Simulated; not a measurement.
# Selenium (P3_121, 3 atoms a cell): G0W0 against the exchange fraction of its start, part 2 of 2

Aim: G0W0 for Selenium (P3_121, 3 atoms a cell) as the exact-exchange fraction of the start is raised.

G0W0 on a series of starts, plane waves, PAW. Known limits of the many-body steps: not at the basis limit; no spin-orbit coupling.

So far. Step 5 (Start PBE with 50 % screened exact exchange): Against the run with 6×6×4 mesh, 341 empty bands, screening to 150 eV, PAW set soft_1 files on PBE with 40 % screened exact exchange, the gap moves by +0.17 eV, while the start moved by +0.37 eV.

## (6) Start PBE with 60 % screened exact exchange

This step: G0W0 on PBE with a share 0.6 of screened exact exchange (omega 0.2078 1/A), plane waves, PAW; PAW set soft_1.

Input file input.yaml:

```yaml
crystal:
  lattice:
    - [4.3662, 0.0, 0.0]
    - [-2.1831, 3.781240118, 0.0]
    - [0.0, 0.0, 4.9536]
  atoms:
    - { symbol: Se, position: [0.2254, 0.0, 0.3333333333] }
    - { symbol: Se, position: [0.0, 0.2254, 0.6666666667] }
    - { symbol: Se, position: [0.7746, 0.7746, 0.0] }
kpoints:
  mp_grid: { grid: [6, 6, 4] }
hamiltonian:
  xc:
    exchange: pbe
    correlation: pbe
    exx: { coeff: 0.6, omega: 0.2078 }
  pseudopotentials: { kind: paw, paw: { folder: soft_1 } }
scf:
  occupations: { method: fixed }
gw:
  n_empty_bands: 341
  ecut_chi: 150.0
  qp_bands: [v2, c2]
  qp_kpoints: band_edges
  screening: { model: contour_deformation }
```

Started as:

```
> dft run input.yaml --threads 3 --pin off --max-ram 92160MiB --backend cuda --events-out ev --progress --plain --runs-dir out --devices 1 --max-vram 13GiB
```

Numbers of over 12 decimals in the logs are rounded to 6 here.

Log:

```text
GPUs: using 1 of 1 available (devices: 1).
[...]
GPU FFT provider: cuFFT
GPU libraries: cuBLAS 13.8.2, cuFFT 12.4.0, cuSOLVER 12.3.4
Crystal: 3 atoms, lattice volume = 81.782 Å³
Basis set: ecut = 420 eV, 1583 PW (Γ)
Bands: 29, of which v1, the nominal top of the filled ones, is band 24 counted from 1 (23 counted from 0)
Symmetry: 6 space group operations
[...]
k-points: 24 of 144 (time reversal used)
[...]
1    25      8.8023    -8.9092    -3.5799   -12.2994  0.8197     8.6130     8.6126  root
     1    26      8.8647    -9.8798    -3.5726   -13.3116  0.8116     8.7242     8.7240  root
[...]
23    23      4.9653   -17.7567     1.1155   -16.8337  0.8100     5.1574     5.1578  root
    23    24      4.9653   -17.7567     1.1155   -16.8337  0.8100     5.1574     5.1578  root
    23    25      8.3906   -10.4436    -3.5345   -13.8295  0.8168     8.2421     8.2419  root
    23    26     10.3012    -9.8657    -3.8147   -13.4557  0.8019    10.0771    10.0765  root
[key lines of the parts left out:]
Free energy (F): -16417.747157 eV
Fermi energy:    5.330167 eV
```

Run time: 88 s. Hardware: 1 × NVIDIA H100 80GB HBM3 (shared by 6 runs) with 3 threads of AMD EPYC 7R13 (Zen 3), shared host; peak memory 2.2 GiB; 1.9 min of CPU time.

This step gave:

```
bands summed                                 : 365
RPA ε∞ on this mesh (eigenvalues)            : 4.317, 4.317, 6.309
plane waves in the screening matrix          : 351
G0W0 gap on the mesh                         : 2.767 eV
k of the valence top                         : 0, -0.5, -0.5
k of the conduction bottom                   : 0.3333, 0.3333, -0.5
starting gap on the mesh                     : 3.060 eV
least direct G0W0 gap on the computed points : 3.084 eV
```

Against the run with 6×6×4 mesh, 341 empty bands, screening to 150 eV, PAW set soft_1 files on PBE with 50 % screened exact exchange, the gap moves by +0.17 eV, while the start moved by +0.39 eV.

## (7) Start PBE with 90 % screened exact exchange

This step: G0W0 on PBE with a share 0.9 of screened exact exchange (omega 0.2078 1/A), plane waves, PAW; PAW set soft_1.

Edit input.yaml of step 6 so:

```diff
@@ -15,3 +15,3 @@
     correlation: pbe
-    exx: { coeff: 0.6, omega: 0.2078 }
+    exx: { coeff: 0.9, omega: 0.2078 }
   pseudopotentials: { kind: paw, paw: { folder: soft_1 } }
```

Log:

```text
GPUs: using 1 of 1 available (devices: 1).
[...]
GPU FFT provider: cuFFT
GPU libraries: cuBLAS 13.8.2, cuFFT 12.4.0, cuSOLVER 12.3.4
Crystal: 3 atoms, lattice volume = 81.782 Å³
Basis set: ecut = 420 eV, 1583 PW (Γ)
Bands: 29, of which v1, the nominal top of the filled ones, is band 24 counted from 1 (23 counted from 0)
Symmetry: 6 space group operations
[...]
k-points: 24 of 144 (time reversal used)
[...]
1    25      9.2996    -8.4600    -3.4271   -11.4685  0.8456     8.8822     8.8811  root
     1    26      9.3490    -9.5235    -3.4017   -12.5669  0.8392     8.9916     8.9908  root
[...]
23    23      4.2052   -17.8428     1.0106   -17.5579  0.8367     4.9278     4.9309  root
    23    24      4.2052   -17.8428     1.0106   -17.5579  0.8367     4.9278     4.9309  root
    23    25      8.9366   -10.0962    -3.4230   -13.1017  0.8424     8.5202     8.5191  root
    23    26     10.9167    -9.4750    -3.6105   -12.5600  0.8316    10.3933    10.3911  root
[key lines of the parts left out:]
Free energy (F): -16423.501707 eV
Fermi energy:    4.634239 eV
```

Elapsed: 1.8 min, on 1 × NVIDIA H100 80GB HBM3 (shared by 6 runs) with 3 threads; peak memory 2.2 GiB; 2.5 min of CPU time.

Numbers from this step:

* bands summed: 365
* RPA ε∞ on this mesh (eigenvalues): 3.535, 3.535, 4.966
* plane waves in the screening matrix: 351
* G0W0 gap on the mesh: 3.245 eV
* k of the valence top: 0, -0.5, -0.5
* k of the conduction bottom: 0.3333, 0.3333, -0.5
* starting gap on the mesh: 4.276 eV
* least direct G0W0 gap on the computed points: 3.588 eV

Against the run with 6×6×4 mesh, 341 empty bands, screening to 150 eV, PAW set soft_1 files on PBE with 60 % screened exact exchange, the gap moves by +0.48 eV, while the start moved by +1.22 eV.

## (8) The series

All with 6×6×4 mesh, 341 empty bands, screening to 150 eV, PAW set soft_1 files. The hybrids mix exact exchange into PBE, at short range alone; the row at zero is PBE. Times are wall times on 1 × NVIDIA H100 80GB HBM3 (shared by 6 runs) with 3 threads of AMD EPYC 7R13 (Zen 3), shared host, good to a factor of about two.

| exact-exchange fraction | starting gap (eV) | G0W0 gap (eV) | shift (eV) | mean RPA ε∞ | time |
| --- | --- | --- | --- | --- | --- |
| 0 | 1.02 | 1.72 | +0.69 | 10.66 | 72 s |
| 0.35 | 2.12 | 2.34 | +0.21 | 6.37 | 76 s |
| 0.4 | 2.30 | 2.42 | +0.12 | 6.03 | 90 s |
| 0.5 | 2.67 | 2.60 | −0.08 | 5.45 | 2 min |
| 0.6 | 3.06 | 2.77 | −0.29 | 4.98 | 88 s |
| 0.9 | 4.28 | 3.25 | −1.03 | 4.01 | 1.8 min |

How the two edges are built up, in eV (the quasiparticle level is the starting level plus Σx plus Σc less Vxc):

| run | edge | start | Σx | Σc | Vxc | Z | QP |
| --- | --- | --- | --- | --- | --- | --- | --- |
| PBE | valence top | 6.53 | -17.31 | 1.09 | -15.67 | 0.74 | 5.98 |
| PBE | conduction bottom | 7.55 | -11.33 | -3.59 | -15.06 | 0.74 | 7.69 |
| PBE with 90 % screened exact exchange | valence top | 4.63 | -17.84 | 0.89 | -17.59 | 0.84 | 5.27 |
| PBE with 90 % screened exact exchange | conduction bottom | 8.94 | -10.10 | -3.42 | -13.10 | 0.84 | 8.52 |

For a hybrid start, Vxc holds its share of exact exchange. Where G0W0 reorders the edges (PBE with 90 % screened exact exchange), the two states listed lie further apart at the start than the starting gap.

## (9) Summary of results

| Property | Result |
| --- | --- |
| PBE | start 1.02 eV, G0W0 1.72 eV |
| PBE with 35 % screened exact exchange | start 2.12 eV, G0W0 2.34 eV |
| PBE with 40 % screened exact exchange | start 2.30 eV, G0W0 2.42 eV |
| PBE with 50 % screened exact exchange | start 2.67 eV, G0W0 2.60 eV |
| PBE with 60 % screened exact exchange | start 3.06 eV, G0W0 2.77 eV |
| PBE with 90 % screened exact exchange | start 4.28 eV, G0W0 3.25 eV |
| known limits | not at the basis limit; no spin-orbit coupling |

In words: From 0 to 0.9 the starting gap changes by +3.25 eV and the G0W0 gap by +1.53 eV, while the mean ε∞ goes from 10.66 to 4.01. The correction changes sign near 0.46, where start and G0W0 agree at about 2.53 eV. Against experiment, by G0W0@PBE: the gap of 1.72 eV lies +0.04 eV from the measured 1.68 eV (electronic, 78 K, 2023); the gap of 1.72 eV lies −0.23 eV from the measured 1.95 ± 0.04 eV (optical, 2017). An exciton line or allowed optical edge lies below the quasiparticle gap by the binding energy; a forbidden edge can push the onset above it. The fundamental gap at the top of the series is 3.25 eV. These are gaps on a coarse mesh. The calculation has static nuclei and no excitons; a measured gap holds zero-point and thermal motion, which mostly lowers it. Bands and cutoff are finite, so the gap is not at the basis limit. The miss can reach some tenths of an eV and take either sign; the mesh is an error of its own. The many-body steps are scalar-relativistic: spin-orbit coupling is not in them.

[Paths, hosts, dates, memory and timing lines, banners, echoed tables and standing remarks are left out of the program output.]

[Logs are printed without paths, hosts, clocks, repeated set-up lines and the standing remarks that a program may print on its own settings, such as how far it seeks lower states.]

[Runs of the session that timed out or met a known fault of the program may be left out.]

[Cells called generated may have been cut or substituted from an entry of the Crystallography Open Database or the Materials Project.]

[Hosts, paths, dates, database ids (printed as entryN), source tags and the programs' standing remarks are cut or masked in the printed files.]
